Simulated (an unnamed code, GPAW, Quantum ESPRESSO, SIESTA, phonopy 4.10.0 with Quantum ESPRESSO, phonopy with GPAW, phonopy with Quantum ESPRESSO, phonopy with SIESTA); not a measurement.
## AgI (Fm-3m): modes at Γ in several programs

Wanted: relaxed cell and Γ modes of AgI (Fm-3m), from more than one program.

Calculated with Quantum ESPRESSO 7.5; DFT LDA, scalar-relativistic, plane waves, JTH PAW pseudopotentials (first level).

## (1) Set-up

Symmetry: Fm-3m, No. 225, cubic system. The conventional cell has a = 6.169 Å, b = 6.169 Å, c = 6.169 Å, α = 90.00°, β = 90.00°, γ = 90.00°. Nearest to Ag lie 6 I at 3.08 Å. Nearest to I lie 6 Ag at 3.08 Å. Farther neighbours and most contacts between anions are not listed.

## (2) A first look

A cheap run with smearing and empty bands tells whether the crystal has a gap, which sets the smearing width and the k meshes later on.

This step: DFT LDA, scalar-relativistic, plane waves, PAW; PAW set soft_1 (unnamed code).

input.yaml

```yaml
crystal:
  lattice:
    - [-3.0845, 0.0, 3.0845]
    - [0.0, 3.0845, 3.0845]
    - [-3.0845, 3.0845, 0.0]
  atoms:
    - { symbol: Ag, position: [0.0, 0.0, 0.0] }
    - { symbol: I, position: [0.5, 0.5, 0.5] }
kpoints:
  mp_grid: { grid: [6, 6, 6] }
hamiltonian:
  xc: lda
  pseudopotentials: { kind: paw, paw: { folder: soft_1 }, xc_functional: pbe }
scf:
  occupations: { method: gaussian, width: 0.1 }
output:
  forces: true
  stress: true
  eigenvalues: true
```

Run with:

```console
dft run input.yaml --threads 2 --pin off --max-ram 5120MiB --backend cpu --events-out ev --progress --plain --runs-dir out
```

Numbers of over 12 decimals in the logs are rounded to 6 here.

Log:

```text
Engine: dft, aarch64-unknown-linux-gnu
Pseudopotentials: kind: paw
Pseudopotential: Ag, paw, valence charge 19, recommended cutoff 420 eV (normal), soft_1/Ag.paw
Pseudopotential: I, paw, valence charge 17, recommended cutoff 420 eV (normal), soft_1/I.paw
Functional definition: SPW92
  exchange = slater_x
  correlation = pw_c
Crystal: 2 atoms, lattice volume = 58.693 Å³
Basis set: ecut = 420 eV, 1139 PW (Γ)
Bands: 22, of which v1, the nominal top of the filled ones, is band 18 counted from 1 (17 counted from 0)
Symmetry: 48 space group operations
Space group: Fm-3m (ITA 225), of the structure as read, at distance tolerance 3.9e-5 Å
k-points: 16 of 216
Non-local potential: Ag, projectors of the file, l = 0: 3, l = 1: 2, l = 2: 2, l = 3: 1
Non-local potential: I, projectors of the file, l = 0: 2, l = 1: 2, l = 2: 2, l = 3: 1
[...]
E_ewald      = -4299.735297
  E_core_change = 1.505998  (= ΣΔE_core)
  E_smearing   = -0.000003  (= −TS)
  E_closure    = 0.000000  (closes the sum)
  Σ components = -14814.223033   (vs F -14814.223033, Δ=0.00e0)
--- Forces (eV/Å), atoms counted from 1 ---
  atom   1  Ag     0.00000000     0.00000000    -0.00000000
  atom   2  I     -0.00000000    -0.00000000     0.00000000
  max |Σ_I F_I| component: 2.07e-29 eV/Å
--- Stress (GPa, compression-positive) ---
       -5.179681      -0.000000       0.000000
        0.000000      -5.179681       0.000000
        0.000000       0.000000      -5.179681
  P = ⅓ Tr σ = -5.1797 GPa (-51.797 kbar)
--- Band table (eV; the first three rows and the last of 16) ---
  k-point 0: bands = [... 14 lower, 5.4177, 7.2444, 7.2444, 7.2444, 9.2335, 16.7114, 16.7114, 16.7114]
  k-point 1: bands = [... 14 lower, 5.4631, 6.2477, 7.6175, 7.6175, 10.5737, 15.1113, 15.8660, 15.8660]
  k-point 2: bands = [... 14 lower, 5.5653, 5.9275, 8.2317, 8.2317, 11.7426, 14.1480, 14.4043, 14.4043]
  k-point 15: bands = [... 14 lower, 5.7586, 5.8721, 6.1324, 6.5560, 10.6279, 14.7075, 15.3702, 16.3393]
[key lines of the parts left out:]
SCF converged after 7 iterations
Free energy (F): -14814.223033 eV
Fermi energy:    8.789585 eV
```

Wall time 1.3 s (2 threads of Arm Neoverse V1, shared host); peak memory 0.29 GiB; 1.9 s of CPU time.

Worked out from the results:

- pressure: -5.180 GPa
- volume per atom: 29.35 Å³
- gap on the k-mesh: 0.5184 eV

A gap of 0.52 eV opens on this mesh, so the crystal is taken as an insulator; the start stands at -5.2 GPa.

## (3) Relaxing the cell, Quantum ESPRESSO LDA

A level has its own equilibrium cell, which is sought here; levels that aren't relaxed below take the first one's cell. Plane waves with JTH PAW potentials: the basis doesn't move with the atoms and converges with the cutoff.

This step: DFT LDA, scalar-relativistic, plane waves, JTH PAW pseudopotentials (Quantum ESPRESSO 7.5).

relax.py

```python
import os
import numpy as np
from ase.io import read, write
from ase.calculators.espresso import Espresso, EspressoProfile
from ase.constraints import FixSymmetry
from ase.optimize import BFGS
from ase.filters import FrechetCellFilter

def calculator(label):
    return Espresso(profile=EspressoProfile(command='mpirun -n 2 pw.x -nk 2', pseudo_dir=os.path.abspath('pseudo')), directory=label,
                    pseudopotentials={'Ag': 'Ag.upf', 'I': 'I.upf'}, kpts=(8, 8, 8),
                    input_data=dict(ecutwfc=54.0, ecutrho=270.0, occupations='smearing', smearing='gaussian', degauss=0.002, conv_thr=1e-10,
                                    mixing_beta=0.7, electron_maxstep=200, tprnfor=True, tstress=True))

atoms = read('POSCAR')
atoms.set_constraint(FixSymmetry(atoms, symprec=1e-3))
atoms.calc = calculator('relax')
opt = BFGS(FrechetCellFilter(atoms), trajectory='relax.traj')
if not opt.run(fmax=0.002, steps=80):
    raise RuntimeError('relaxation not converged')
print('cell', atoms.cell.cellpar().round(4), 'volume per atom', round(atoms.get_volume() / len(atoms), 4))
```

POSCAR

```
Ag I 
 1.0000000000000000
    -3.0844999999999998    0.0000000000000000    3.0844999999999998
     0.0000000000000000    3.0844999999999998    3.0844999999999998
    -3.0844999999999998    3.0844999999999998    0.0000000000000000
 Ag  I  
   1   1
Direct
 -0.0000000000000000  0.0000000000000000 -0.0000000000000000
  0.5000000000000000  0.5000000000000000  0.5000000000000000
```

Run with:

```console
python relax.py
```

Log:

```text
[clock times left out]
Step          Energy          fmax
BFGS:    0    -9697.964483        0.935274
BFGS:    1    -9697.999593        0.817494
BFGS:    2    -9698.085781        0.283232
BFGS:    3    -9698.093976        0.051065
BFGS:    4    -9698.094258        0.002156
BFGS:    5    -9698.094259        0.000024
cell [ 4.1785  4.1785  4.1785 60.     60.     60.    ] volume per atom 25.7931
```

Relaxation path:

| step | energy less that of the first step (eV) | volume (Å³) |
| --- | --- | --- |
| 1 | 0.0000 | 58.69 |
| 2 | -0.0351 | 57.53 |
| 3 | -0.1213 | 50.06 |
| 4 | -0.1295 | 51.88 |
| 5 | -0.1298 | 51.60 |
| 6 | -0.1298 | 51.59 |

| conventional cell, symmetrised | before | after | change |
| --- | --- | --- | --- |
| a (Å) | 6.169 | 5.909 | -4.2 % |
| b (Å) | 6.169 | 5.909 | -4.2 % |
| c (Å) | 6.169 | 5.909 | -4.2 % |
| volume (Å³/atom) | 29.35 | 25.79 | -12.1 % |

Final coordinates:

```
CELL_PARAMETERS angstrom
-2.95462 0.00000 2.95462
0.00000 2.95462 2.95462
-2.95462 2.95462 0.00000
ATOMIC_POSITIONS crystal
Ag 0.00000 0.00000 0.00000
I 0.50000 0.50000 0.50000
```

Worked out from the results:

```
volume per atom : 25.79 Å³
```

The cutoff is raised for this step, since the stress converges more slowly than the forces and a low one would shrink the cell.

## (4) Forces on displaced atoms, Quantum ESPRESSO LDA (own cell)

At the zone centre all cells move alike, so single atoms of the unit cell are moved, by 0.02 Å along the few directions that symmetry leaves unlike.

forces.py

```python
import os
import numpy as np
from ase.io import read, write
from ase.calculators.espresso import Espresso, EspressoProfile
from glob import glob

def calculator(label):
    return Espresso(profile=EspressoProfile(command='mpirun -n 2 pw.x -nk 2', pseudo_dir=os.path.abspath('pseudo')), directory=label,
                    pseudopotentials={'Ag': 'Ag.upf', 'I': 'I.upf'}, kpts=(8, 8, 8),
                    input_data=dict(ecutwfc=40.0, ecutrho=200.0, occupations='smearing', smearing='gaussian', degauss=0.002, conv_thr=1e-10,
                                    mixing_beta=0.7, electron_maxstep=200, tprnfor=True, tstress=False))

forces = []
for name in sorted(glob('POSCAR-*')):
    atoms = read(name, format='vasp')
    atoms.calc = calculator(name.replace('POSCAR', 'disp'))
    forces.append(atoms.get_forces())
    print(name, 'energy', round(atoms.get_potential_energy(), 6), 'eV  largest force', round(float(abs(forces[-1]).max()), 5), 'eV/A', flush=True)
np.save('forces.npy', np.array(forces))
```

POSCAR

```
Ag I 
 1.0000000000000000
    -2.9546164999999984    0.0000000000000000    2.9546164999999989
     0.0000000000000000    2.9546165000000006    2.9546164999999989
    -2.9546164999999989    2.9546165000000006    0.0000000000000000
 Ag  I  
   1   1
Direct
  0.0000000000000000  0.0000000000000000 -0.0000000000000000
  0.5000000000000000  0.5000000000000000  0.5000000000000000
```

displace.py

```python
import phonopy
from phonopy.interface.calculator import read_crystal_structure, write_supercells_with_displacements

cell, info = read_crystal_structure('POSCAR', interface_mode='vasp')
ph = phonopy.Phonopy(cell, supercell_matrix=[1, 1, 1], primitive_matrix='P')
ph.generate_displacements(distance=0.02)
write_supercells_with_displacements('vasp', ph.supercell, ph.supercells_with_displacements)
ph.save('phonopy_disp.yaml')
print(len(ph.supercells_with_displacements), 'displaced supercells of', len(ph.supercell), 'atoms')
```

Run with:

```console
python displace.py
python forces.py
```

Log:

```text
POSCAR-001 energy -9698.087943 eV  largest force 0.01811 eV/A
POSCAR-002 energy -9698.087943 eV  largest force 0.01812 eV/A
```

The largest force component is 0.018 eV/Å. The forces are taken at 40 Ry, well under the cutoff of the relaxation, so they carry a larger basis error.

## (5) From forces to phonons, Quantum ESPRESSO LDA (own cell)

Forces over shifts give the constants, symmetry fills in the rest, and the drift of the forces is removed so that the acoustic modes vanish at Γ.

phonons.py

```python
import numpy as np
import phonopy

ph = phonopy.load('phonopy_disp.yaml', produce_fc=False, is_nac=False)
f = np.load('forces.npy')
ph.forces = f - f.mean(axis=1, keepdims=True)
ph.produce_force_constants()
ph.symmetrize_force_constants()
ph.run_qpoints([[0, 0, 0]])
print('THz', np.round(ph.qpoints.frequencies[0], 3))
ph.set_irreps([0, 0, 0], degeneracy_tolerance=0.05)
ph.show_irreps()
```

Run with:

```console
python phonons.py
```

Log:

```text
THz [-0.     0.     0.     2.317  2.317  2.317]

-------------------------------
  Irreducible representations
-------------------------------
q-point: [0. 0. 0.]
Point group: m-3m
Point group at q-point: m-3m

Original rotation matrices:

     1         2         3         4         5         6
 --------  --------  --------  --------  --------  --------
  1  0  0  -1  0  0   1  1  1  -1 -1 -1   0  1  0   0 -1  0
  0  1  0   0 -1  0   0  0 -1   0  0  1   1  0  0  -1  0  0
  0  0  1   0  0 -1  -1  0  0   1  0  0  -1 -1 -1   1  1  1

     7         8         9        10        11        12
 --------  --------  --------  --------  --------  --------
  0  0 -1   0  0  1   0  0  1   0  0 -1  -1  0  0   1  0  0
  1  1  1  -1 -1 -1  -1 -1 -1   1  1  1   0 -1  0   0  1  0
  0 -1  0   0  1  0   1  0  0  -1  0  0   1  1  1  -1 -1 -1

    13        14        15        16        17        18
 --------  --------  --------  --------  --------  --------
 -1 -1 -1   1  1  1   0 -1  0   0  1  0   0  0  1   0  0 -1
  0  0  1   0  0 -1  -1  0  0   1  0  0   0  1  0   0 -1  0
  0  1  0   0 -1  0   0  0 -1   0  0  1  -1 -1 -1   1  1  1

    19        20        21        22        23        24
 --------  --------  --------  --------  --------  --------
 -1  0  0   1  0  0  -1 -1 -1   1  1  1   0 -1  0   0  1  0
  0  0 -1   0  0  1   1  0  0  -1  0  0   1  1  1  -1 -1 -1
  0 -1  0   0  1  0   0  0  1   0  0 -1  -1  0  0   1  0  0

    25        26        27        28        29        30
 --------  --------  --------  --------  --------  --------
  1  0  0  -1  0  0   1  1  1  -1 -1 -1   0  1  0   0 -1  0
 -1 -1 -1   1  1  1   0 -1  0   0  1  0   0  0  1   0  0 -1
  0  1  0   0 -1  0   0  0 -1   0  0  1   1  0  0  -1  0  0

    31        32        33        34        35        36
 --------  --------  --------  --------  --------  --------
  0  0 -1   0  0  1  -1 -1 -1   1  1  1   0 -1  0   0  1  0
[...]
37        38        39        40        41        42
 --------  --------  --------  --------  --------  --------
[...]
43        44        45        46        47        48
 --------  --------  --------  --------  --------  --------
[...]
Transformation matrix:

-0.500  0.000 -0.500
 0.000  0.500  0.500
 0.500  0.500  0.000

Rotation matrices after transformation matrix:

     E         i        C4        S4       C4^2       sgh
 --------  --------  --------  --------  --------  --------
[...]
C4        S4       C4^2       sgh       C2        sgd
 --------  --------  --------  --------  --------  --------
[...]
C4^2       sgh       C2        sgd       C3        S6
 --------  --------  --------  --------  --------  --------
[...]
C2        sgd       C3        S6        C4        S4
 --------  --------  --------  --------  --------  --------
[...]
C3        S6        C2        sgd       C3        S6
 --------  --------  --------  --------  --------  --------
[...]
C4        S4        C3        S6        C4        S4
 --------  --------  --------  --------  --------  --------
[...]
0  1  0   0 -1  0   0  0  1   0  0 -1   0  0  1   0  0 -1
  1  0  0  -1  0  0   1  0  0  -1  0  0   0 -1  0   0  1  0

    C3        S6        C2        sgd       C3        S6
 --------  --------  --------  --------  --------  --------
  0 -1  0   0  1  0  -1  0  0   1  0  0   0 -1  0   0  1  0
  0  0  1   0  0 -1   0  0  1   0  0 -1   0  0 -1   0  0  1
 -1  0  0   1  0  0   0  1  0   0 -1  0   1  0  0  -1  0  0

    C2        sgd       C3        S6        C4        S4
 --------  --------  --------  --------  --------  --------
 -1  0  0   1  0  0   0  1  0   0 -1  0   1  0  0  -1  0  0
  0  0 -1   0  0  1   0  0 -1   0  0  1   0  0 -1   0  0  1
  0 -1  0   0  1  0  -1  0  0   1  0  0   0  1  0   0 -1  0

Character table:

  1 (  -0.000): T1u
    ( 3,   0.0) ( 3, 180.0) ( 1,   0.0) ( 1, 180.0) ( 1, 180.0) ( 1,   0.0)
    ( 1,   0.0) ( 1, 180.0) ( 1, 180.0) ( 1,   0.0) ( 1, 180.0) ( 1,   0.0)
    ( 1, 180.0) ( 1,   0.0) ( 1, 180.0) ( 1,   0.0) ( 0,   0.0) ( 0,   0.0)
    ( 1, 180.0) ( 1,   0.0) ( 0,   0.0) ( 0,   0.0) ( 1,   0.0) ( 1, 180.0)
    ( 0,   0.0) ( 0,   0.0) ( 1, 180.0) ( 1,   0.0) ( 0,   0.0) ( 0,   0.0)
    ( 1,   0.0) ( 1, 180.0) ( 0,   0.0) ( 0,   0.0) ( 1,   0.0) ( 1, 180.0)
    ( 0,   0.0) ( 0,   0.0) ( 1, 180.0) ( 1,   0.0) ( 0,   0.0) ( 0,   0.0)
    ( 1, 180.0) ( 1,   0.0) ( 0,   0.0) ( 0,   0.0) ( 1,   0.0) ( 1, 180.0)

  4 (   2.317): T1u
    ( 3,   0.0) ( 3, 180.0) ( 1,   0.0) ( 1, 180.0) ( 1, 180.0) ( 1,   0.0)
    ( 1,   0.0) ( 1, 180.0) ( 1, 180.0) ( 1,   0.0) ( 1, 180.0) ( 1,   0.0)
    ( 1, 180.0) ( 1,   0.0) ( 1, 180.0) ( 1,   0.0) ( 0,   0.0) ( 0,   0.0)
    ( 1, 180.0) ( 1,   0.0) ( 0,   0.0) ( 0,   0.0) ( 1,   0.0) ( 1, 180.0)
    ( 0,   0.0) ( 0,   0.0) ( 1, 180.0) ( 1,   0.0) ( 0,   0.0) ( 0,   0.0)
    ( 1,   0.0) ( 1, 180.0) ( 0,   0.0) ( 0,   0.0) ( 1,   0.0) ( 1, 180.0)
    ( 0,   0.0) ( 0,   0.0) ( 1, 180.0) ( 1,   0.0) ( 0,   0.0) ( 0,   0.0)
    ( 1, 180.0) ( 1,   0.0) ( 0,   0.0) ( 0,   0.0) ( 1,   0.0) ( 1, 180.0)
```

Worked out from the results:

* highest optical zone-centre mode (no LO-TO term): 77.28 cm⁻¹
* lowest optical zone-centre mode: 77.28 cm⁻¹

No LO-TO term; unit eigenvectors of the mass-weighted matrix. Modes at Γ, with each element's share of the kinetic energy:

| mode | frequency (cm⁻¹) | symmetry | Ag % | I % |
| --- | --- | --- | --- | --- |
| 1 | 0.0 | T1u | 46 | 54 |
| 2 | 0.0 | T1u | 46 | 54 |
| 3 | 0.0 | T1u | 46 | 54 |
| 4 | 77.3 | T1u | 54 | 46 |
| 5 | 77.3 | T1u | 54 | 46 |
| 6 | 77.3 | T1u | 54 | 46 |

Displacements in mode 6 (77.3 cm⁻¹), the largest set to 1:
```
Ag1  0.00  0.00  1.00
I2   0.00  0.00 -0.85
```

The lowest optical mode at Γ lies at 77 cm⁻¹.

## (6) Forces on displaced atoms, GPAW LDA

Plane waves don't move with the atoms and converge with the cutoff; the PAW setups add fixed atomic parts.

This step: DFT LDA, scalar-relativistic, plane waves, GPAW PAW setups (GPAW 26.7.0).

forces.py

```python
import os
import numpy as np
from ase.io import read, write
from gpaw import GPAW, PW, FermiDirac
from glob import glob
from ase.parallel import parprint, world

def calculator(label):
    return GPAW(mode=PW(500), xc='LDA', kpts={'size': (10, 10, 10), 'gamma': True}, occupations=FermiDirac(0.01),
                convergence={'forces': 1e-4, 'density': 1e-7}, maxiter=200, txt=label + '.txt')

forces = []
for name in sorted(glob('POSCAR-*')):
    atoms = read(name, format='vasp')
    atoms.calc = calculator(name.replace('POSCAR', 'disp'))
    forces.append(atoms.get_forces())
    parprint(name, 'energy', round(atoms.get_potential_energy(), 6), 'eV  largest force', round(float(abs(forces[-1]).max()), 5), 'eV/A', flush=True)
if world.rank == 0:
    np.save('forces.npy', np.array(forces))
```

POSCAR is that of step 4.

displace.py is that of step 4.

Run with:

```console
python displace.py
mpirun -n 2 gpaw python forces.py
```

Log:

```text
POSCAR-001 energy -6.144866 eV  largest force 0.01787 eV/A
POSCAR-002 energy -6.144866 eV  largest force 0.01787 eV/A
```

Worked out from the results:

- net force left over, by displaced cell: 0, 0 eV/Å

The largest force component is 0.018 eV/Å.

[end of part 1 of 3]

[Host names and launcher messages were left out of these logs when they were recorded.]

[Logs are printed without paths, hosts, clocks, repeated set-up lines and the standing remarks that a program may print on its own settings, such as how far it seeks lower states.]

[Hosts, paths, dates, database ids (printed as entryN), source tags and the programs' standing remarks are cut or masked in the printed files.]
